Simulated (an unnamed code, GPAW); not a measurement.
**Accuracy in the optics of PbI2 (model structure)**

Aim: to see which settings the spectrum of PbI2 (model structure) depends on. The structure is a model built here, which may or may not match a known phase. The cell is first relaxed with the unnamed code.

Method: DFT, revPBE, plane-wave PAW (GPAW data sets), scalar-relativistic, RPA, optical limit, in GPAW 26.7.0.

This is a report of a sequence of runs, with most program output left out.

## (1) Set-up

The cell holds 3 atoms: 1 Pb and 2 I. Its edges and angles: a = 4.373 Å, b = 4.373 Å, c = 30.989 Å, α = 90.0°, β = 90.0°, γ = 120.0°. All Ge replaced by Pb in a single layer of GeI2. Vacuum lies along c. The height across the vacuum is the one that the program set for its solve, not the one typed.

As a file:

```cif
data_structure
_symmetry_space_group_name_H-M 'P 1'
_symmetry_Int_Tables_number 1
_cell_length_a 4.3728
_cell_length_b 4.3728
_cell_length_c 30.9892
_cell_angle_alpha 90.000
_cell_angle_beta 90.000
_cell_angle_gamma 120.000
_cell_volume 513.17
loop_
_atom_site_label
_atom_site_type_symbol
_atom_site_fract_x
_atom_site_fract_y
_atom_site_fract_z
_atom_site_occupancy
Pb1 Pb 0.33333 0.66667 0.31293 1
I2 I 0.00000 0.00000 0.37093 1
I3 I 0.66667 0.33333 0.25493 1
```

## (2) Relaxation

Spectra hang on bond lengths, so the cell is first brought to its minimum.

This step: DFT, revPBE, plane-wave PAW, default files, scalar-relativistic, relaxation (unnamed code).

Input file input.yaml:

```yaml
crystal:
  lattice:
    - [4.3728191019, 0.0, 0.0]
    - [-2.1864095509, 3.7869724284, 0.0]
    - [0.0, 0.0, 19.395]
  atoms:
    - { symbol: Pb, position: [0.3333333333, 0.6666666667, 0.5] }
    - { symbol: I, position: [0.0, 0.0, 0.59266836] }
    - { symbol: I, position: [0.6666666667, 0.3333333333, 0.40733164] }
  periodic: [true, true, false]
kpoints:
  mp_grid: { grid: [6, 6, 1] }
scf:
  occupations: { method: fermi_dirac, width: 0.05 }
hamiltonian:
  xc: revpbe
output:
  forces: true
  stress: true
relax:
  f_tol: 0.02
  max_steps: 50
  cell: {}
```

The run is started by

```sh
dft run input.yaml --threads 1 --pin off --max-ram 4096MiB --backend cpu --events-out ev --progress --plain --runs-dir out
```

Run time: 32 s. Hardware: 1 thread of Arm Neoverse V2, shared host; peak memory 0.65 GiB.

With the open boundary the program solves in a cell lengthened to 31.0 Å along the normal; volumes below are of that cell.

The steps of the relaxation:

```
step  energy less that of the first step (eV)  largest force component (eV/Å)  volume (Å³)
   1                                   0.0000                          1.1413       513.17
   2                                  -0.3249                          0.1302       527.47
   3                                  -0.3891                          0.0001       550.91
   4                                  -0.4388                          0.0599       594.00
   5                                  -0.4424                          0.0134       609.10
  6*                                  -0.4450                          0.0133       609.10
```

Relaxation steps marked * repeat the geometry before them on a plane-wave basis chosen anew for their cell, so energy and pressure can jump there.

Forces are held to the 12 operations that the run works with; a distortion that breaks them can't arise in this run.

```csv
cell as run,before,after,change
a (Å),4.373,4.764,+8.9 %
b (Å),4.373,4.764,+8.9 %
```

The atoms that moved most (Å, along periodic axes as changes of fractional coordinates times the final cell, across vacuum about the mean position):

| atom | dx | dy | dz | length |
| --- | --- | --- | --- | --- |
| I3 | 0.000 | 0.000 | -0.048 | 0.048 |
| I2 | 0.000 | 0.000 | 0.048 | 0.048 |

Final coordinates:

```cif
data_structure
_symmetry_space_group_name_H-M 'P 1'
_symmetry_Int_Tables_number 1
_cell_length_a 4.7640
_cell_length_b 4.7640
_cell_length_c 30.9892
_cell_angle_alpha 90.000
_cell_angle_beta 90.000
_cell_angle_gamma 120.000
_cell_volume 609.10
loop_
_atom_site_label
_atom_site_type_symbol
_atom_site_fract_x
_atom_site_fract_y
_atom_site_fract_z
_atom_site_occupancy
Pb1 Pb 0.33333 0.66667 0.31293 1
I2 I 0.00000 0.00000 0.37247 1
I3 I 0.66667 0.33333 0.25339 1
```

The relaxation ends with a largest force component of 0.013 eV/Å.

## (3) Ground state

The self-consistent density comes first; it also tells whether there is a gap, which decides the occupations and the need for a Drude term.

This step: DFT, revPBE, plane-wave PAW (GPAW data sets), scalar-relativistic, ground state (GPAW 26.7.0).

The cell differs from the one that the last finished run ended in (c 30.989 → 19.395 Å).

Input file gs.py:

```python
from ase import Atoms
from ase.dft.bandgap import bandgap
from gpaw import GPAW, PW, FermiDirac

atoms = Atoms(['Pb', 'I', 'I'],
              cell=[[4.764038769715, -0.000000000029, 0.000000000000],
                    [-2.382019384832, 4.125778599202, 0.000000000000],
                    [0.000000000000, 0.000000000000, 19.395000000000]],
              scaled_positions=[[0.333333333333, 0.666666666667, 0.500000000000],
                                [1.000000000000, 0.000000000000, 0.595131607500],
                                [0.666666666667, 0.333333333333, 0.404868392500]],
              pbc=[True, True, False])
atoms.calc = GPAW(mode=PW(450), xc='revPBE', kpts={'size': (6, 6, 1), 'gamma': True},
                  occupations=FermiDirac(0.05), maxiter=150, txt='gs.txt')
print('energy (eV)', atoms.get_potential_energy())
print('Fermi level (eV)', atoms.calc.get_fermi_level())
print('valence electrons', atoms.calc.get_number_of_electrons())
print('gap (eV)', bandgap(atoms.calc, output=None)[0])
print('direct gap (eV)', bandgap(atoms.calc, direct=True, output=None)[0])
atoms.calc.write('gs.gpw')
```

The run is started by

```sh
OMP_NUM_THREADS=1 python gs.py
```

Read-outs, printed or worked out from the files:

```
energy                 : -8.148 eV
Fermi energy           : -2.046 eV
gap on the k-mesh      : 2.569 eV
direct gap on the mesh : 2.898 eV
electrons              : 28
```

There is a gap, 2.57 eV on this mesh (points off the mesh can give less), so no carriers' term is needed.

## (4) Bands for the response

The response needs many more empty bands than the density does.

This step: DFT, revPBE, plane-wave PAW (GPAW data sets), scalar-relativistic, bands at fixed density (GPAW 26.7.0).

Input file nscf.py:

```python
from ase.dft.bandgap import bandgap
from gpaw import GPAW, FermiDirac

calc = GPAW('gs.gpw').fixed_density(kpts={'size': (16, 16, 1), 'gamma': True}, nbands=72, convergence={'bands': 66},
                                    occupations=FermiDirac(0.001), txt='nscf.txt')
print('gap (eV)', bandgap(calc, output=None)[0])
print('direct gap (eV)', bandgap(calc, direct=True, output=None)[0])
print('top band over the Fermi level (eV)', min(calc.get_eigenvalues(kpt=k)[65] for k in range(len(calc.get_ibz_k_points()))) - calc.get_fermi_level())
calc.write('full.gpw', mode='all')
```

The run is started by

```sh
OMP_NUM_THREADS=1 python nscf.py
```

Read-outs, printed or worked out from the files:

```
gap on the k-mesh      : 2.560 eV
direct gap on the mesh : 2.882 eV
```

## (5) Dielectric function, RPA

Transitions between filled and empty bands, summed over the zone, give the optical response, so mesh, band count and broadening shape it.

The induced potential is part of this response.

This step: DFT, revPBE, plane-wave PAW (GPAW data sets), scalar-relativistic, RPA, optical limit (GPAW 26.7.0).

Input file df.py:

```python
from gpaw.response.df import DielectricFunction

df = DielectricFunction('full.gpw', frequencies={'type': 'nonlinear', 'domega0': 0.03, 'omega2': 8},
                        ecut=50,
                        eta=0.15,
                        nbands=66,
                        truncation='2D',
                        txt='df.txt')
for direction in ['x', 'z']:
    df.get_polarizability(xc='RPA', direction=direction, filename=f'df_{direction}.csv')
```

The run is started by

```sh
OMP_NUM_THREADS=1 python df.py
```

Numbers from this step:

```
static polarisability along x : 2.475 Å
strongest absorbance peak     : 4.192 eV
peak absorbance               : 15.59 %
```

The absorbance of the free sheet, E ∥ x has structure finer than the step of the table below, so its rows give means over 0.5 eV, whole bins alone (the curve runs from 0 to 15.0 eV). Peaks (eV: height): 4.20: 15.6, 8.21: 6.63, 11.87: 8.47.

Values under the direct gap are tails of Lorentzian lines. Absorbance of the free sheet, E ∥ x against photon energy; means over each step:

| photon energy (eV) | absorbance of the free sheet, E ∥ x (%) |
| --- | --- |
| 0.5 | 0.00676 |
| 1.0 | 0.0282 |
| 1.5 | 0.0756 |
| 2.0 | 0.182 |
| 2.5 | 0.496 |
| 3.0 | 2.47 |
| 3.5 | 8.72 |
| 4.0 | 14.8 |
| 4.5 | 14.1 |
| 5.0 | 11.4 |
| 5.5 | 3.65 |
| 6.0 | 1.68 |
| 6.5 | 2.02 |
| 7.0 | 2.63 |
| 7.5 | 4.03 |
| 8.0 | 6.44 |
| 8.5 | 6.05 |
| 9.0 | 5.05 |
| 9.5 | 5.02 |
| 10.0 | 5.14 |
| 10.5 | 5.35 |
| 11.0 | 4.73 |
| 11.5 | 5.74 |
| 12.0 | 6.95 |
| 12.5 | 4.12 |
| 13.0 | 3.42 |
| 13.5 | 2.90 |
| 14.0 | 2.95 |
| 14.5 | 3.15 |

## (6) Fewer bands

The geometry of step 5 again, with the band count changed.

How many empty bands does the window need?

df.py: that of step 5 with these lines changed.

```diff
@@ -5,6 +5,6 @@
                         eta=0.15,
-                        nbands=66,
+                        nbands=31,
                         truncation='2D',
                         txt='df.txt')
-for direction in ['x', 'z']:
+for direction in ['x']:
     df.get_polarizability(xc='RPA', direction=direction, filename=f'df_{direction}.csv')
```

The run is started by

```sh
OMP_NUM_THREADS=1 python df.py
```

Numbers from this step:

* static polarisability along x: 2.455 Å
* strongest absorbance peak: 4.202 eV
* peak absorbance: 15.40 %

The runs together. The absorbance of the free sheet by photon energy; read off at these points:

| photon energy (eV) | base run (%) | fewer bands (%) |
| --- | --- | --- |
| 0.00 | 0 | 0 |
| 0.50 | 0.00616 | 0.00614 |
| 1.00 | 0.0272 | 0.0271 |
| 1.50 | 0.0734 | 0.0730 |
| 2.00 | 0.176 | 0.175 |
| 2.50 | 0.460 | 0.455 |
| 3.00 | 2.24 | 2.21 |
| 3.50 | 8.66 | 8.50 |
| 4.00 | 15.2 | 15.0 |
| 4.20 | 15.6 | 15.4 |
| 4.50 | 14.1 | 14.1 |
| 5.00 | 12.8 | 13.5 |
| 5.50 | 3.30 | 3.59 |
| 6.00 | 1.62 | 1.71 |
| 6.50 | 2.03 | 2.06 |
| 7.00 | 2.73 | 2.76 |
| 7.50 | 3.88 | - |
| 8.00 | 6.50 | - |
| 8.21 | 6.63 | - |
| 8.50 | 6.13 | - |
| 9.00 | 5.04 | - |
| 9.50 | 4.99 | - |
| 10.00 | 5.12 | - |
| 10.50 | 5.50 | - |
| 11.00 | 4.66 | - |
| 11.50 | 5.39 | - |
| 11.87 | 8.42 | - |
| 12.00 | 6.96 | - |
| 12.50 | 4.00 | - |
| 13.00 | 3.46 | - |
| 13.50 | 2.87 | - |
| 14.00 | 2.93 | - |
| 14.50 | 3.15 | - |

The static polarisability goes from 2.48 to 2.45 Å and the strongest peak goes from 4.19 to 4.20 eV.

## (7) Local-field cutoff, 20 eV

Local fields come from the short-wavelength part of the response; the cutoff sets how many plane waves describe it.

Input file df.py:

```python
from gpaw.response.df import DielectricFunction

df = DielectricFunction('full.gpw', frequencies={'type': 'nonlinear', 'domega0': 0.03, 'omega2': 8},
                        ecut=20,
                        eta=0.15,
                        nbands=66,
                        truncation='2D',
                        txt='df.txt')
for direction in ['z']:
    df.get_polarizability(xc='RPA', direction=direction, filename=f'df_{direction}.csv')
```

The run is started by

```sh
OMP_NUM_THREADS=1 python df.py
```

The local-field cutoff is low, so local fields may not be converged.

The Im polarisability per area has structure finer than the step of the table below, so its rows give means over 0.5 eV, whole bins alone (the curve runs from 0 to 15.0 eV). Peaks (eV: height): base run 7.10: 0.473, 11.25: 0.405, 13.86: 0.817; local-field cutoff, 20 eV 7.04: 0.469, 10.88: 0.389, 13.86: 0.835.

The runs together. Table of Im polarisability per area by photon energy; means over each step:

```
photon energy (eV)  base run (Å)  local-field cutoff, 20 eV (Å)
               0.5        4.3e-4                         4.3e-4
               1.0        8.8e-4                         8.9e-4
               1.5       0.00137                        0.00140
               2.0       0.00198                        0.00203
               2.5       0.00299                        0.00312
               3.0       0.00585                        0.00638
               3.5       0.00848                        0.00949
               4.0        0.0195                         0.0220
               4.5        0.0219                         0.0219
               5.0        0.0181                         0.0177
               5.5        0.0217                         0.0216
               6.0        0.0383                         0.0395
               6.5         0.110                          0.128
               7.0         0.393                          0.407
               7.5         0.235                          0.217
               8.0         0.237                          0.226
               8.5         0.181                          0.177
               9.0         0.201                          0.198
               9.5         0.235                          0.233
              10.0         0.336                          0.328
              10.5         0.355                          0.342
              11.0         0.399                          0.382
              11.5         0.379                          0.326
              12.0         0.287                          0.279
              12.5         0.373                          0.393
              13.0         0.504                          0.523
              13.5         0.737                          0.759
              14.0         0.804                          0.817
              14.5         0.765                          0.753
```

## (8) A changed input

In this try the input is made faulty on purpose, to show what that does.

Input file df.py:

```python
from gpaw.response.df import DielectricFunction

df = DielectricFunction('full.gpw', frequencies={'type': 'nonlinear', 'domega0': 0.03, 'omega2': 8},
                        ecut=50,
                        eta=0.15,
                        nbands=66,
                        txt='df.txt')
for direction in ['z']:
    df.get_dielectric_function(xc='RPA', direction=direction, filename=f'df_{direction}.csv')
```

The run is started by

```sh
OMP_NUM_THREADS=1 python df.py
```

The run finished. A setting was moved off its sound value on purpose, so it serves as a test and not as the result.

The fault put into the input: no Coulomb truncation for a sheet.

The base run's input doesn't have this fault.

## (9) Scissors of 2 eV

The gap is opened by hand; the transitions move up and the static response falls.

Input file df.py:

```python
from gpaw.response.df import DielectricFunction

df = DielectricFunction('full.gpw', frequencies={'type': 'nonlinear', 'domega0': 0.03, 'omega2': 8},
                        ecut=50,
                        eta=0.15,
                        nbands=66,
                        truncation='2D',
                        eshift=2,
                        txt='df.txt')
for direction in ['x']:
    df.get_polarizability(xc='RPA', direction=direction, filename=f'df_{direction}.csv')
```

The run is started by

```sh
OMP_NUM_THREADS=1 python df.py
```

Read-outs, printed or worked out from the files:

```
static polarisability along x : 1.784 Å
strongest absorbance peak     : 6.177 eV
peak absorbance               : 21.49 %
```

The absorbance of the free sheet has structure finer than the step of the table below, so its rows give means over 0.5 eV, whole bins alone (the curve runs from 0 to 15.0 eV). Peaks (eV: height): base run 4.20: 15.6, 8.21: 6.63, 11.87: 8.47; scissors of 2 eV 6.18: 21.5, 10.17: 8.20, 13.86: 10.1.

The runs together. Table of absorbance of the free sheet by photon energy; means over each step:

| photon energy (eV) | base run (%) | scissors of 2 eV (%) |
| --- | --- | --- |
| 0.5 | 0.00676 | 0.00205 |
| 1.0 | 0.0282 | 0.00803 |
| 1.5 | 0.0756 | 0.0191 |
| 2.0 | 0.182 | 0.0375 |
| 2.5 | 0.496 | 0.0674 |
| 3.0 | 2.47 | 0.118 |
| 3.5 | 8.72 | 0.208 |
| 4.0 | 14.8 | 0.394 |
| 4.5 | 14.1 | 0.917 |
| 5.0 | 11.4 | 4.05 |
| 5.5 | 3.65 | 13.0 |
| 6.0 | 1.68 | 20.7 |
| 6.5 | 2.02 | 19.4 |
| 7.0 | 2.63 | 15.6 |
| 7.5 | 4.03 | 5.06 |
| 8.0 | 6.44 | 2.30 |
| 8.5 | 6.05 | 2.67 |
| 9.0 | 5.05 | 3.41 |
| 9.5 | 5.02 | 5.09 |
| 10.0 | 5.14 | 8.03 |
| 10.5 | 5.35 | 7.49 |
| 11.0 | 4.73 | 6.23 |
| 11.5 | 5.74 | 6.14 |
| 12.0 | 6.95 | 6.24 |
| 12.5 | 4.12 | 6.45 |
| 13.0 | 3.42 | 5.69 |
| 13.5 | 2.90 | 6.74 |
| 14.0 | 2.95 | 8.41 |
| 14.5 | 3.15 | 5.00 |

The static polarisability goes from 2.48 to 1.78 Å and the strongest peak goes from 4.19 to 6.18 eV.

[end of part 1 of 2]

[Machine, clock and banner lines and Python warnings are left out of the logs.]

[Logs are printed without paths, hosts, clocks, repeated set-up lines and the standing remarks that a program may print on its own settings, such as how far it seeks lower states.]

[Hosts, paths, dates, database ids (printed as entryN), source tags and the programs' standing remarks are cut or masked in the printed files.]
